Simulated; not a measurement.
# TiS3 (P2_1/m): the gap up the ladder of methods, part 2 of 2

Aim: the gap of TiS3 (P2_1/m) at several levels of theory on one structure, with the time that each takes.

Density functionals, hybrids and G0W0, plane waves, PAW. Known limits of the many-body steps: finite bands, screening cutoff and k mesh; no spin-orbit coupling in G0W0; large ε∞ on the G0W0 mesh.

So far. Step 5 (G0W0@LDA, 4×6×2 mesh, 1073 empty bands, screening to …): Over 9 of 24 irreducible mesh points the G0W0 gap is 0.914 eV, from k = Γ to k = (0.000, 0.000, -0.500). The LDA gap of this run on the mesh is 0.135 eV. The two states that bound the G0W0 gap lie that far apart at the start, so the correction of the gap is 0.914 − 0.135 = +0.779 eV. The program marks 1 of the 36 corrected levels as in doubt (Σc rises), neither edge state among them.

The database entry behind the starting cell differs from later determinations by our own check (axes up to 0.6 % short), so it need not match the best structure at ambient conditions.

In doubt: masses and optical values from hybrid runs of this build are listed as unsure (steps 6, 7), which bears on the screening that GW takes from such a start.

**7. G0W0@PBE0, 4×6×2 mesh, 1073 empty bands, screening to 220 eV**

This step: G0W0 on PBE0, plane waves, PAW.

input.yaml reads:

```yaml
crystal:
  lattice:
    - [4.9476, 0.0, 0.0]
    - [0.0, 3.3787, 0.0]
    - [-1.159538379, 0.0, 8.6707107643]
  atoms:
    - { symbol: Ti, position: [0.2852299356, 0.25, 0.1516357498] }
    - { symbol: Ti, position: [0.7147700644, 0.75, 0.8483642502] }
    - { symbol: S, position: [0.468430144, 0.25, 0.6801670233] }
    - { symbol: S, position: [0.531569856, 0.75, 0.3198329767] }
    - { symbol: S, position: [0.7620382853, 0.25, 0.0510614882] }
    - { symbol: S, position: [0.2379617147, 0.75, 0.9489385118] }
    - { symbol: S, position: [0.8812098742, 0.25, 0.6794842899] }
    - { symbol: S, position: [0.1187901258, 0.75, 0.3205157101] }
kpoints:
  mp_grid: { grid: [4, 6, 2] }
hamiltonian:
  xc: pbe0
scf:
  occupations: { method: fixed }
gw:
  n_empty_bands: 1073
  ecut_chi: 220.0
  qp_bands: [v2, c2]
  qp_kpoints: band_edges
  screening: { model: contour_deformation }
```

The run is started by

```sh
dft run input.yaml --threads 3 --pin off --max-ram 92160MiB --backend cuda --events-out ev --progress --plain --runs-dir out --devices 1 --max-vram 13GiB
```

Numbers of over 12 decimals in the logs are rounded to 6 here.

The log of the run:

```text
GPUs: using 1 of 1 available (devices: 1).
[...]
GPU FFT provider: cuFFT
GPU libraries: cuBLAS 13.8.2, cuFFT 12.4.0, cuSOLVER 12.3.4
Crystal: 8 atoms, lattice volume = 144.944 Å³
Basis set: ecut = 420 eV, 2841 PW (Γ)
Bands: 38, of which v1, the nominal top of the filled ones, is band 30 counted from 1 (29 counted from 0)
Symmetry: 4 space group operations
[...]
k-points: 24 of 48
[...]
1    31      9.2509   -10.4150    -5.5821   -15.7558  0.7687     9.0104     9.0097  root
     1    32      9.9502   -11.4109    -6.0086   -17.1724  0.7512     9.7040     9.7031  root
[...]
22    29      5.6917   -18.4793     1.4966   -17.0769  0.7701     5.7859     5.7861  root
    22    30      5.6917   -18.4793     1.4966   -17.0769  0.7701     5.7859     5.7861  root
    22    31     10.0874   -10.5980    -4.3029   -14.7544  0.7833     9.9411     9.9408  root
    22    32     10.0874   -10.5980    -4.3029   -14.7544  0.7833     9.9411     9.9408  root
[key lines of the parts left out:]
Free energy (F): -10423.419252 eV
Fermi energy:    7.479020 eV
```

Run time: 7.8 min. Hardware: 1 × NVIDIA H100 80GB HBM3 (shared by 6 runs) with 3 threads of AMD EPYC 7R13 (Zen 3), shared host; peak memory 6.7 GiB; 10 min of CPU time.

Numbers from this step:

```
bands summed                                    : 1103
RPA ε∞ on this mesh (eigenvalues)               : 4.673, 6.969, 7.999
plane waves in the screening matrix             : 1063
G0W0 gap over the corrected points              : 1.473 eV
k of the valence top                            : 0, 0, 0
k of the conduction bottom                      : 0, 0, -0.5
starting gap on the mesh                        : 1.772 eV
Z at the valence top                            : 0.7818
Z at the conduction bottom                      : 0.7687
least direct G0W0 gap over the corrected points : 1.492 eV
```

Over 7 of 24 irreducible mesh points the G0W0 gap is 1.473 eV, from k = Γ to k = (0.000, 0.000, -0.500). The PBE0 gap of this run on the mesh is 1.772 eV. The two states that bound the G0W0 gap lie that far apart at the start, so the correction of the gap is 1.473 − 1.772 = −0.299 eV. G0W0@PBE0 against G0W0@HSE06 with 1103 bands: 1.473 − 1.284 = +0.189 eV, with the same mesh, files and cutoffs, and both edges at the same k points. The program's warnings for this run: coarse exchange mesh.

**8. Gap and time by level**

Each gap is the least one over the points named; times are wall times on shared hosts, not benchmarks. A G0W0 time includes the run's own self-consistent start. Runs with listed points see these and the mesh alone, so an edge that moves elsewhere is missed. Rows marked * are further runs, not shown as steps, whose inputs differ from the G0W0 step on the same start in the columns given; solver thresholds can differ too. Rows marked ? have an edge level that the program doubts. Symmetry makes (0.000, 0.000, 0.500) and (0.000, 0.000, -0.500) one point.

```csv
level,mesh,"files, cutoff","bands summed, screening",points,gap (eV),valence top,conduction bottom,least direct gap (eV),time
LDA,6×8×4,"soft_2 PAW, 420 eV",-,mesh and path,0.138,Γ,"(0.000, 0.000, 0.500)",0.157,7.6 s
HSE06,4×4×2,"soft_2 PAW, 420 eV",-,mesh and listed points,1.076,Γ,"(0.000, 0.000, 0.500)",1.094,25 s
PBE0,4×4×2,"soft_2 PAW, 420 eV",-,mesh and listed points,1.775,Γ,"(0.000, 0.000, 0.500)",1.793,44 s
G0W0@LDA*,4×6×2,"soft_2 PAW, 420 eV","206, 66 eV",11 of 24 irreducible mesh points,0.902,Γ,"(0.000, 0.000, -0.500)",0.923,26 s
G0W0@LDA*?,4×6×2,"soft_2 PAW, 420 eV","529, 132 eV",9 of 24 irreducible mesh points,0.853,Γ,"(0.000, 0.000, -0.500)",0.871,39 s
G0W0@LDA,4×6×2,"soft_2 PAW, 420 eV","1103, 220 eV",9 of 24 irreducible mesh points,0.914,Γ,"(0.000, 0.000, -0.500)",0.935,2.6 min
G0W0@LDA*?,4×4×2,"soft_2 PAW, 420 eV","529, 132 eV",6 of 18 irreducible mesh points,0.776,Γ,"(0.000, 0.000, -0.500)",0.793,41 s
G0W0@HSE06,4×6×2,"soft_2 PAW, 420 eV","1103, 220 eV",8 of 24 irreducible mesh points,1.284,Γ,"(0.000, 0.000, -0.500)",1.303,6.6 min
G0W0@PBE0,4×6×2,"soft_2 PAW, 420 eV","1103, 220 eV",7 of 24 irreducible mesh points,1.473,Γ,"(0.000, 0.000, -0.500)",1.492,7.8 min
```

**9. Outcome**

```yaml
lda_over_mesh_and_path: 0.138 eV
hse06_over_mesh_and_listed_points: 1.076 eV
pbe0_over_mesh_and_listed_points: 1.775 eV
g0w0_lda_1103_bands_4x6x2_over_9_of_24_irreducible_mesh_points: 0.914 eV
g0w0_hse06_over_8_of_24_irreducible_mesh_points: 1.284 eV
g0w0_pbe0_over_7_of_24_irreducible_mesh_points: 1.473 eV
known_limits: finite bands, screening cutoff and k mesh; no spin-orbit coupling in G0W0; large ε∞ on the G0W0 mesh
```

What this shows: The rows run from 0.138 eV (LDA) to 1.775 eV (PBE0). They differ in mesh, bands and screening cutoff of G0W0 and the points over which the gap was sought as well as in level, so only pairs that share these are like for like. PBE0 against HSE06: 1.775 − 1.076 = +0.699 eV, with the same mesh, files and cutoff, and both edges at the same k points. G0W0@HSE06 against G0W0@LDA with 1103 bands: 1.284 − 0.914 = +0.370 eV, with the same mesh, files and cutoffs, and both edges at the same k points. G0W0@PBE0 against G0W0@HSE06 with 1103 bands: 1.473 − 1.284 = +0.189 eV, with the same mesh, files and cutoffs, and both edges at the same k points. G0W0@LDA (1103 bands, 4×6×2) moves the gap of its own start on the mesh by 0.914 − 0.135 = +0.779 eV, between the same two levels. Both edges that LDA shows over mesh and path lie at k points where levels were corrected. Levels at other points were not corrected, so a lower G0W0 gap elsewhere in the zone is not ruled out. G0W0@HSE06 moves the gap of its own start on the mesh by 1.284 − 1.077 = +0.207 eV, between the same two levels. Both edges that HSE06 shows over mesh and listed points lie at k points where levels were corrected. Levels at other points were not corrected, so a lower G0W0 gap elsewhere in the zone is not ruled out. G0W0@PBE0 moves the gap of its own start on the mesh by 1.473 − 1.772 = −0.299 eV, between the same two levels. Both edges that PBE0 shows over mesh and listed points lie at k points where levels were corrected. Levels at other points were not corrected, so a lower G0W0 gap elsewhere in the zone is not ruled out. For G0W0@LDA: from 206 bands and 66 eV to 1103 bands and 220 eV the gap moves by 0.914 − 0.902 = +0.012 eV (rung by rung 0.902, 0.853, 0.914 eV); bands and screening cutoff rise together, so their parts are not told apart. An edge row is in doubt in the run with 529 bands, so no limit is drawn and it is not known. The other G0W0 rows are shown at one basis each (1103 bands), so their distance from the limit is not known here. With the 4×4×2 mesh in place of the 4×6×2 mesh and all else as in the G0W0@LDA row with 529 bands, the gap differs by 0.776 − 0.853 = −0.077 eV, and that of the start by 0.127 − 0.135 = −0.008 eV. The program doubts an edge level of G0W0@LDA with 529 bands (4×4×2, soft_2 PAW). The program doubts an edge level of G0W0@LDA with 529 bands (4×6×2, soft_2 PAW). For G0W0@LDA (1103 bands, 4×6×2): the program marks 1 of the 36 corrected levels as in doubt (Σc rises), neither edge state among them. For G0W0@PBE0: the program's warnings for this run: coarse exchange mesh. The G0W0 runs are scalar-relativistic. The largest eigenvalue of the RPA ε∞ is large: 26 in G0W0@LDA (4×6×2, 1103 bands), 27 in G0W0@LDA (4×6×2, 206 bands), 27 in G0W0@LDA (4×6×2, 529 bands) and 37 in G0W0@LDA (4×4×2, 529 bands). A perturbation-theory run of this series on LDA, not shown as a step (4×6×4 (response on 1440 points) mesh, soft_2 PAW), gives 7.5, 12.0 and 17.1 (stated error 2.5), so a mesh with so large a value overstates the long-range screening, which bears on the G0W0 gap by an amount not known here. G0W0@LDA runs of this series with other atomic data on the same mesh, not shown as steps, give 0.913 eV (hard PAW, 740 eV, 1621 bands, screening to 286 eV); where bands and cutoffs differ too, the part of the files is not isolated.

[Paths, hosts, dates, memory and timing lines, banners, echoed tables and standing remarks are left out of the program output.]

[Logs are printed without paths, hosts, clocks, repeated set-up lines and the standing remarks that a program may print on its own settings, such as how far it seeks lower states.]

[Runs of the session that timed out or met a known fault of the program may be left out.]

[Cells called generated may have been cut or substituted from an entry of the Crystallography Open Database or the Materials Project.]

[Hosts, paths, dates, database ids (printed as entryN), source tags and the programs' standing remarks are cut or masked in the printed files.]

[Where an RPA ε∞ is given, it is that of the G0W0 mesh and is not shown converged in it. Names of k-points follow the symmetry that the program found, which can be lower than the space group named. Band edges on a path are those of the sampled points; other points can move an edge, and change direct to indirect where valleys lie close.]

[Hybrid gaps are those of their k-mesh and are not shown converged in it.]
